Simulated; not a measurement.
Entries from a set of simulations; values are calculated unless marked as measured.

```xyz
4
Lattice="4.491 -2.311 0.000 4.491 2.311 0.000 0.000 0.000 9.820" Properties=species:S:1:pos:R:3 pbc="T T T" subject="solid I2 (Cmce) as a reference phase" method="plane-wave PAW DFT, PBE; relaxation of a reference phase for chemical potentials; PAW set soft_1" program="unnamed code" settings="cutoff 420 eV, 7×7×3 k-mesh, smearing width 0.01 eV, PAW set soft 1" cost="1 run, 1.7 min in all on 2 threads of Arm Neoverse V2, shared host (the runs of this entry)" notes="The volume grew by more than 8 %, as that of layered and molecular crystals does without a dispersion term." volume_per_atom_start_and_end="41.15 and 50.96 Å³" cell_vectors_at_the_end_lengths="5.050, 5.050, 9.820 Å"
I     4.491   -1.574    1.198
I     4.491   -0.737    6.107
I     4.491    1.574    8.622
I     4.491    0.737    3.712
```

[Logs are printed without paths, hosts, clocks, repeated set-up lines and the standing remarks that a program may print on its own settings, such as how far it seeks lower states.]

[Hosts, paths, dates, database ids (printed as entryN), source tags and the programs' standing remarks are cut or masked in the printed files.]
